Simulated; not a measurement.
**The (210) face of bcc Li (12-atom slab): surface electronic structure**

How far below the vacuum do the levels of the (210) face of bcc Li (12-atom slab) lie, and where along the normal do they sit?

Main program and level: unnamed code; DFT, PBEsol, plane-wave PAW, default files, scalar-relativistic.

Most raw output is cut from this account.

### Step 1. The starting structure

Symmetry: Im-3m, No. 229, cubic system. The conventional cell has a = 3.509 Å, b = 3.509 Å, c = 3.509 Å, α = 90.00°, β = 90.00°, γ = 90.00°. Nearest to Li lie 8 Li at 3.04 Å.

### Step 2. The crystal that the slab is cut from

The crystal itself, as given and without relaxation, is the reference for what the surface changes.

input.yaml

```yaml
crystal:
  lattice:
    - [-1.75465, 1.75465, 1.75465]
    - [1.75465, -1.75465, 1.75465]
    - [1.75465, 1.75465, -1.75465]
  atoms:
    - { symbol: Li, position: [0.0, 0.0, 0.0] }
kpoints:
  mp_grid: { grid: [16, 16, 16] }
scf:
  occupations: { method: fermi_dirac, width: 0.05 }
  n_extra_bands: 12
hamiltonian:
  xc: pbesol
  pseudopotentials: { kind: paw }
output:
  forces: true
  stress: true
  efg: { contact_densities: true }
  dos:
    projected: true
    de: 0.05
    e_range: [-30, 12]
    nscf_kmesh: { grid: [22, 22, 22] }
```

Command:

```console
$ dft run input.yaml --threads 2 --pin off --max-ram 4096MiB --backend cpu --events-out ev --progress --plain --runs-dir out
```

Run time: 3 s. Hardware: 2 threads of Intel Xeon Platinum 8488C (Sapphire Rapids), shared host; peak memory 0.37 GiB; 4.5 s of CPU time.

Numbers from this step:

```
free energy                                    : -202.9964 eV
energy at zero smearing                        : -202.9943 eV
smearing term TS                               : 0.004309 eV
Fermi energy                                   : 0.8167 eV
symmetry operations                            : 48
pressure                                       : -0.7986 GPa
zero of energy                                 : Fermi level
share of occupied states in no projected shell : 0.0879 of the occupied states in the window
DOS at the Fermi level                         : 0.485 states/eV/cell
```

Recipe: projected DOS times atomic cross section and asymmetry factor (unpolarised light, 60° from the beam), occupied states only, Fermi edge at 77 K, a Lorentzian width of 0.1 eV growing by 0.05 eV per eV of binding energy, and a resolution of 0.2 eV. Curves are cut 10 eV under the photon energy, above any shell that the free atom's threshold puts out of reach, or at the lower edge of the window: 5 eV at 21.2 eV, 5 eV at 40.8 eV, 5 eV at 150 eV, 5 eV at 1486.7 eV and 5 eV at 5414.7 eV. Matrix elements of the solid and inelastic losses aren't modelled, nor non-dipole terms, which matter above 3 keV.

Share of each shell in the spectrum's area (%), by photon energy:

| shell | 21.2 eV | 40.8 eV | 150 eV | 1486.7 eV | 5414.7 eV |
| --- | --- | --- | --- | --- | --- |
| Li 2s | 98.5 | 99.3 | 99.7 | 100.0 | 100.0 |

At the Fermi level the DOS is 0.48 states/eV a cell.

### Step 3. Relaxing the atoms

System of this step: Li. The cell holds 12 atoms: 12 Li. Cell: a = 3.509 Å, b = 7.847 Å, c = 21.632 Å, α = 90.0°, β = 90.0°, γ = 90.0°. It derives from Li. How the cell was made: stoichiometric; both faces alike. Regions: L1, 1 atom (1 Li); L2, 1 atom (1 Li); L3, 1 atom (1 Li); mid, 4 atoms (4 Li); rest, 5 atoms (5 Li). Vacuum lies along c.

Levels and vacuum steps follow bond lengths, so the atoms are relaxed first. 4 atoms are held to stand for the bulk.

input.yaml

```yaml
crystal:
  lattice:
    - [3.5093, 0.0, 0.0]
    - [0.0, 7.8470333534, 0.0]
    - [0.0, 0.0, 21.6317366888]
  atoms:
    - { symbol: Li, position: [1.0, 0.316666667, 0.699515573] }
    - { symbol: Li, position: [0.5, 0.016666667, 0.663240014] }
    - { symbol: Li, position: [1.0, 0.716666667, 0.626964456] }
    - { symbol: Li, position: [0.5, 0.416666667, 0.590688897] }
    - { symbol: Li, position: [1.0, 0.116666667, 0.554413338] }
    - { symbol: Li, position: [0.5, 0.816666667, 0.518137779] }
    - { symbol: Li, position: [1.0, 0.516666667, 0.481862221] }
    - { symbol: Li, position: [0.5, 0.216666667, 0.445586662] }
    - { symbol: Li, position: [1.0, 0.916666667, 0.409311103] }
    - { symbol: Li, position: [0.5, 0.616666667, 0.373035544] }
    - { symbol: Li, position: [1.0, 0.316666667, 0.336759986] }
    - { symbol: Li, position: [0.5, 0.016666667, 0.300484427] }
kpoints:
  mp_grid: { grid: [8, 4, 1] }
scf:
  occupations: { method: fermi_dirac, width: 0.05 }
  n_extra_bands: 11
hamiltonian:
  xc: pbesol
  pseudopotentials: { kind: paw }
output:
  forces: true
  write_potential: true
  volumetric_format: []
relax:
  f_tol: 0.03
  max_steps: 45
  constraints: [{ sites: [4, 5, 6, 7] }]
```

The job ended after 24 s (2 threads; peak memory 0.79 GiB; 46 s of CPU time).

Relaxation path:

```
step  energy less that of the first step (eV)  largest force component (eV/Å)
   1                                   0.0000                          0.1381
   2                                  -0.0794                          0.0662
   3                                  -0.0963                          0.0259
   4                                  -0.0980                          0.0070
```

Forces are held to the 4 operations that the run works with; a distortion that breaks them can't arise in this run.

The atoms that moved most (Å):

| atom | dx | dy | dz | length |
| --- | --- | --- | --- | --- |
| Li1 | 0.000 | 0.225 | -0.262 | 0.345 |
| Li12 | 0.000 | -0.225 | 0.262 | 0.345 |
| Li4 | 0.000 | -0.070 | -0.191 | 0.203 |
| Li9 | 0.000 | 0.070 | 0.191 | 0.203 |
| Li3 | 0.000 | -0.098 | -0.111 | 0.148 |
| Li10 | 0.000 | 0.098 | 0.111 | 0.148 |
| Li2 | 0.000 | 0.046 | -0.140 | 0.147 |
| Li11 | 0.000 | -0.046 | 0.140 | 0.147 |

Numbers from this step:

```yaml
free_energy: -2434.2168 eV
energy_at_zero_smearing: -2434.1939 eV
smearing_term_ts: 0.04579 eV
fermi_energy: -1.263 eV
symmetry_operations: 4
work_function_upper_face: 3.045 eV
work_function_lower_face: 3.045 eV
```

The relaxation ends 8.2 meV an atom lower, with a largest force component of 0.0070 eV/Å on the free atoms.

### Step 4. Layer-resolved bands, DOS and potential

The main run: bands along the zone's path, each state's share in the top and middle regions, the DOS and the planar potential.

input.yaml

```yaml
crystal:
  lattice:
    - [3.5093, 0.0, 0.0]
    - [0.0, 7.8470333534, 0.0]
    - [0.0, 0.0, 21.6317366888]
  atoms:
    - { symbol: Li, position: [1.0, 0.3453277733, 0.6873977388] }
    - { symbol: Li, position: [0.5, 0.022507906, 0.6567761971] }
    - { symbol: Li, position: [1.0, 0.7041676616, 0.6218437319] }
    - { symbol: Li, position: [0.5, 0.4077859244, 0.5818722044] }
    - { symbol: Li, position: [1.0, 0.116666667, 0.554413338] }
    - { symbol: Li, position: [0.5, 0.816666667, 0.518137779] }
    - { symbol: Li, position: [1.0, 0.516666667, 0.481862221] }
    - { symbol: Li, position: [0.5, 0.216666667, 0.445586662] }
    - { symbol: Li, position: [1.0, 0.9255474096, 0.4181277956] }
    - { symbol: Li, position: [0.5, 0.6291656724, 0.3781562681] }
    - { symbol: Li, position: [1.0, 0.310825428, 0.3432238029] }
    - { symbol: Li, position: [0.5, -0.0119944393, 0.3126022612] }
kpoints:
  mp_grid: { grid: [10, 6, 1] }
scf:
  occupations: { method: fermi_dirac, width: 0.05 }
  n_extra_bands: 11
hamiltonian:
  xc: pbesol
  pseudopotentials: { kind: paw }
output:
  forces: true
  write_potential: true
  volumetric_format: []
  efg: { contact_densities: true }
  dos:
    projected: true
    de: 0.05
    e_range: [-30, 12]
    method: { smearing: { sigma: 0.15, scheme: gaussian } }
  eigenstates:
    kpoints:
      - [0.5, 0.0, 0.0]
      - [0.45833333, 0.0, 0.0]
      - [0.41666667, 0.0, 0.0]
      - [0.375, 0.0, 0.0]
      - [0.33333333, 0.0, 0.0]
      - [0.29166667, 0.0, 0.0]
      # [... 28 more points ...]
      - [0.5, 0.16666667, 0.0]
      - [0.5, 0.08333333, 0.0]
    e_range: [-8.0, 4.0]
    unfold:
      supercell_matrix: [[1, 0, 0], [0, 1, 0], [0, 0, 1]]
      layers:
        axis: 3
        edges: [0.115571, 0.427449, 0.436518, 0.563482, 0.572551, 0.884429]
```

Wall time 27 s (2 threads); peak memory 0.93 GiB; 52 s of CPU time.

This step gave:

```yaml
free_energy: -2434.1733 eV
energy_at_zero_smearing: -2434.1392 eV
smearing_term_ts: 0.06811 eV
fermi_energy: -1.230 eV
share_of_occupied_states_in_no_projected_shell: 0.0951 of the occupied states in the window
dos_at_the_fermi_level: 7.875 states/eV/cell
work_function_upper_face: 3.017 eV
work_function_lower_face: 3.017 eV
```

A(k,E), total over k along the path and E. Zero: Fermi level.

Ten even steps from '_' (0.02 eV⁻¹) to '@' (5.86 eV⁻¹), each cell a mean:
```
==++++++++========----------==++++++======----==++++++++++**++++==========
========------==------------------------::::----==--==++**==----==========
....::::--==++====------------------::::--------==++++++==========::......
::--====++**==::::--------::::::------------==++**%%**==--::::::::====--::
%%%%****##++++++====----::==++==--========++++**####%%**==--==========##%%
@@%%%%##++------====++++++==--==++++**********++--::--**##**==++**##%%@@@@
++##%%**++++==------------==++==++++====----::..::----==**%%@@%%%%%%##**++
++==--==**++==++++++==========++--::::::::::--------::::==**@@%%##++++++++
==--::..::==****++========++==::::------------::::::--======----==========
..::::::::....::==++******======--::::::::::::--====--==--..______........
____..::::::::::......::::::--::::------======----==--..__________________
________..::::::::::::::::::::--====------======--..______________________
____________..::::::::......::::::--------::....__________________________
__________________................________________________________________
__________________________________________________________________________
__________________________________________________________________________
__________________________________________________________________________
__________________________________________________________________________
__________________________________________________________________________
__________________________________________________________________________
__________________________________________________________________________
__________________________________________________________________________
```
Columns: k along the path (Å⁻¹) from 0 to 2.59 (not evenly spaced); rows upwards: E (eV) from -7.7 to 3.18.

A(k,E), top over k along the path and E. Zero: Fermi level.

Values in eV⁻¹, 12 rows by 16 columns, each cell a mean:
```
1.23 1.13 0.93 0.78 0.62 0.62 0.81 0.86 0.84 0.75 1.00 1.23 1.35 1.04 1.09 1.20
0.47 0.74 1.04 0.86 0.86 0.83 0.65 0.71 0.73 0.81 1.09 1.25 0.90 0.79 0.71 0.45
1.61 1.40 1.13 1.03 0.92 0.91 1.02 1.01 1.03 1.17 1.28 1.23 0.95 0.84 1.10 1.61
1.30 1.31 1.05 0.90 0.86 0.92 1.06 1.01 0.97 0.76 0.58 0.74 1.37 1.66 1.57 1.31
0.71 0.57 0.80 1.02 1.04 1.01 0.73 0.63 0.65 0.65 0.59 0.75 0.86 0.81 0.72 0.74
0.18 0.41 0.48 0.49 0.64 0.68 0.71 0.69 0.70 0.77 0.83 0.62 0.22 0.10 0.11 0.12
0.04 0.10 0.27 0.44 0.48 0.48 0.57 0.70 0.68 0.56 0.34 0.11 0.05 0.04 0.04 0.04
0.02 0.03 0.05 0.11 0.19 0.22 0.20 0.14 0.11 0.08 0.05 0.03 0.02 0.02 0.02 0.02
0.01 0.02 0.02 0.03 0.03 0.04 0.03 0.03 0.03 0.03 0.02 0.02 0.01 0.01 0.01 0.01
0.01 0.01 0.01 0.02 0.02 0.02 0.02 0.02 0.02 0.02 0.01 0.01 0.01 0.01 0.01 0.01
0.01 0.01 0.01 0.01 0.01 0.01 0.01 0.01 0.01 0.01 0.01 0.01 0.01 0.01 0.01 0.01
0.01 0.01 0.01 0.01 0.01 0.01 0.01 0.01 0.01 0.01 0.01 0.01 0.01 0.01 0.01 0.01
```
Columns: k along the path (Å⁻¹) from 0 to 2.59 (not evenly spaced); rows upwards: E (eV) from -7.7 to 3.18.

A(k,E), middle over k along the path and E. Zero: Fermi level.

Ten even steps from '_' (0.00 eV⁻¹) to '@' (2.25 eV⁻¹), each cell a mean:
```
::::::--::::......__________................::::......::::------::::....::
....::::......::....________..................::::....::--::..............
____......::--::..............................::::::::::::::::::::..______
..::::::--==::..................::::::::::::::--==**==::..........----::..
++++==--++==----::::......::::::..::::::::::--==++++##==::::::::::::--==++
%%**====--::....::--------::....::--==========::....::****--::----==**##%%
==**@@**--::::............::::::----::::::........::::--++**====++****++==
::----==**++--::::::::::..::::==::..........::::::::....::++@@@@##==--::::
++::......==****==----::::----....::::::::::::::......::--++--====++++++++
..::::........::==++******==::::::..................::==--..______........
____..::..................::--::..............::--====..__________________
________::::..................::----::::----====--..______________________
____________..::::::..........::::--====----....__________________________
__________________....::::::......________________________________________
__________________________________________________________________________
__________________________________________________________________________
__________________________________________________________________________
__________________________________________________________________________
__________________________________________________________________________
__________________________________________________________________________
__________________________________________________________________________
__________________________________________________________________________
```
Columns: k along the path (Å⁻¹) from 0 to 2.59 (not evenly spaced); rows upwards: E (eV) from -7.7 to 3.18.

Peaks of A(k,E) at the labelled points: for each region the eleven nearest the zero at most, each over 6 % of that point's highest, and the highest may be left out; weight and spread sum the levels within three half widths or 0.3 eV, so near peaks share levels. Peaks of the spectral function, the first 40 of 89 rows:

```csv
point,weight on,E (eV),A (1/eV),weight near the peak,rms spread of levels (eV)
X,total,-1.02,3.66,2,0
X,total,-0.36,4.071,2,0
X,total,0.62,6.465,8,0.309
X,total,1.08,4.759,6,0.23
X,total,2.58,3.722,4,0.278
X,total,3.12,3.656,4,0.278
X,top,-1.02,0.91,0.46,0
X,top,-0.36,1.589,0.847,0
X,top,0.62,2.211,2.576,0.295
X,top,1.08,1.731,2.173,0.236
X,top,2.58,1.656,1.679,0.277
X,top,3.12,1.416,1.679,0.277
X,middle,-1.02,1.629,0.96,0
X,middle,-0.34,0.719,0.223,0
X,middle,0.28,2.17,2.113,0.219
X,middle,0.58,1.821,2.51,0.309
X,middle,2.58,0.336,0.525,0.243
X,middle,3.12,0.677,0.525,0.243
Γ,total,-3.32,1.82,1,0
Γ,total,-2.64,1.944,1,0
Γ,total,-1.48,4.329,3,0.1
Γ,total,-0.78,3.896,3,0.236
Γ,total,-0.3,2.536,3,0.236
Γ,total,0.54,3.774,3,0.142
Γ,total,1.46,2.317,2,0.222
Γ,total,1.9,2.479,3,0.34
Γ,total,2.28,2.434,3,0.363
Γ,total,2.78,2.27,3,0.427
Γ,top,-3.32,0.461,0.234,0
Γ,top,-2.64,0.796,0.436,0
Γ,top,-1.5,1.193,0.808,0.103
Γ,top,-0.78,1.541,1.231,0.236
Γ,top,-0.3,1.008,1.231,0.236
Γ,top,0.54,1.419,1.145,0.145
Γ,top,1.46,0.893,0.796,0.222
Γ,top,1.9,0.991,1.212,0.338
Γ,top,2.28,0.955,1.028,0.324
Γ,top,2.78,0.588,1.007,0.468
Γ,middle,-3.34,0.798,0.475,0
Γ,middle,-2.64,0.276,0.091,0
```

* holds the states left over by the projection beside any projected weight of its own. The DOS by E, zero at the Fermi level; read off at these points; values in states/eV/cell:

```
E (eV)   total   Li 2s   Li 2p*
 -5.17       0       0        0
 -4.88       0       0        0
 -4.58       0       0        0
 -4.38       0       0        0
 -4.08       0       0        0
 -3.77  4.8e-5  4.7e-5        0
 -3.48   0.149   0.149   6.1e-4
 -3.17    1.41    1.40  0.00706
 -2.98    1.61    1.60   0.0111
 -2.67    1.77    1.75   0.0202
 -2.48    3.42    3.37   0.0499
 -2.38    3.27    3.22   0.0546
 -2.08    2.70    2.64   0.0662
 -1.77    3.80    3.67    0.133
 -1.57    3.52    3.36    0.154
 -1.27    4.45    4.16    0.292
 -0.97    4.73    4.31    0.418
 -0.68    4.58    4.01    0.569
 -0.47    4.91    4.14    0.762
 -0.17    5.58    4.25     1.33
  0.03    8.08    5.85     2.22
  0.12    7.32    5.05     2.27
  0.42    6.90    3.28     3.63
  0.72    8.11    3.28     4.83
  0.93    6.71    2.47     4.24
  1.23    6.73    2.03     4.70
  1.52    5.56    1.24     4.32
  1.82    3.58   0.781     2.79
  2.12    4.16    1.02     3.14
  2.33    4.59    1.12     3.46
  2.62    5.83    1.79     4.04
  2.92    6.50    1.72     4.78
```

This run's widths, added to any smearing of the DOS itself: Gaussian 0.2 eV, Lorentzian 0.2 eV plus 0.08 an eV of depth. Intensity against binding energy, zero at the Fermi level; values in % of the maximum within 13 eV:

```
binding energy (eV)  21.2 eV  60 eV  1486.7 eV  8047.8 eV
              -1.43     2.11   2.10       2.09       2.09
              -1.12     2.86   2.84       2.83       2.83
              -0.93     3.65   3.63       3.61       3.61
              -0.62     5.87   5.83       5.78       5.77
              -0.33     12.8   12.7       12.5       12.5
              -0.12     34.3   33.9       33.3       33.2
              -0.03     58.2   57.4       56.2       56.2
               0.17     94.0   93.4       91.2       91.1
               0.38     98.5   98.5       96.5       96.4
               0.68     98.6   98.2       97.8       97.8
               0.97     99.9   99.9       99.9       99.9
               1.18     97.7   98.0       98.0       98.0
               1.48     85.9   85.9       86.5       86.5
               1.77     77.7   77.0       78.6       78.7
               1.98     69.7   68.9       70.7       70.8
               2.27     64.7   63.9       65.8       65.8
               2.58     54.8   53.8       55.8       55.9
               2.77     43.9   42.7       44.8       44.9
               3.08     31.9   30.7       32.6       32.7
               3.38     18.4   17.7       18.9       18.9
               3.58     10.8   10.4       11.0       11.1
               3.88     5.40   5.24       5.50       5.51
               4.08     3.87   3.77       3.94       3.95
               4.38     2.65   2.59       2.69       2.70
               4.67     1.97   1.92       2.00       2.00
               4.88     1.66   1.63       1.68       1.68
               5.17     1.33   1.30       1.34       1.34
```

Maxima picked by a test of local sharpness, so broad peaks and shoulders can be missing; peaks within 0.45 eV of a curve's cut are left out. Valence peaks, by row:

| photon energy (eV) | binding energy (eV) | height (% of the maximum within 13 eV) | main shell | its share (%) |
| --- | --- | --- | --- | --- |
| 21.2 | 1 | 100 | Li 2s | 98.34 |
| 60 | 1 | 100 | Li 2s | 99.32 |
| 60 | 0.45 | 98.86 | Li 2s | 98.71 |
| 1487 | 1 | 100 | Li 2s | 99.96 |
| 8048 | 1 | 100 | Li 2s | 99.99 |

[end of part 1 of 2]

[Logs are printed without paths, hosts, clocks, repeated set-up lines and the standing remarks that a program may print on its own settings, such as how far it seeks lower states.]

[Hosts, paths, dates, database ids (printed as entryN), source tags and the programs' standing remarks are cut or masked in the printed files.]

[Maps of the electrostatic potential energy from the program leave out the sawtooth potential of an applied field or a dipole correction, so their vacuum need not be flat; work functions include it.]
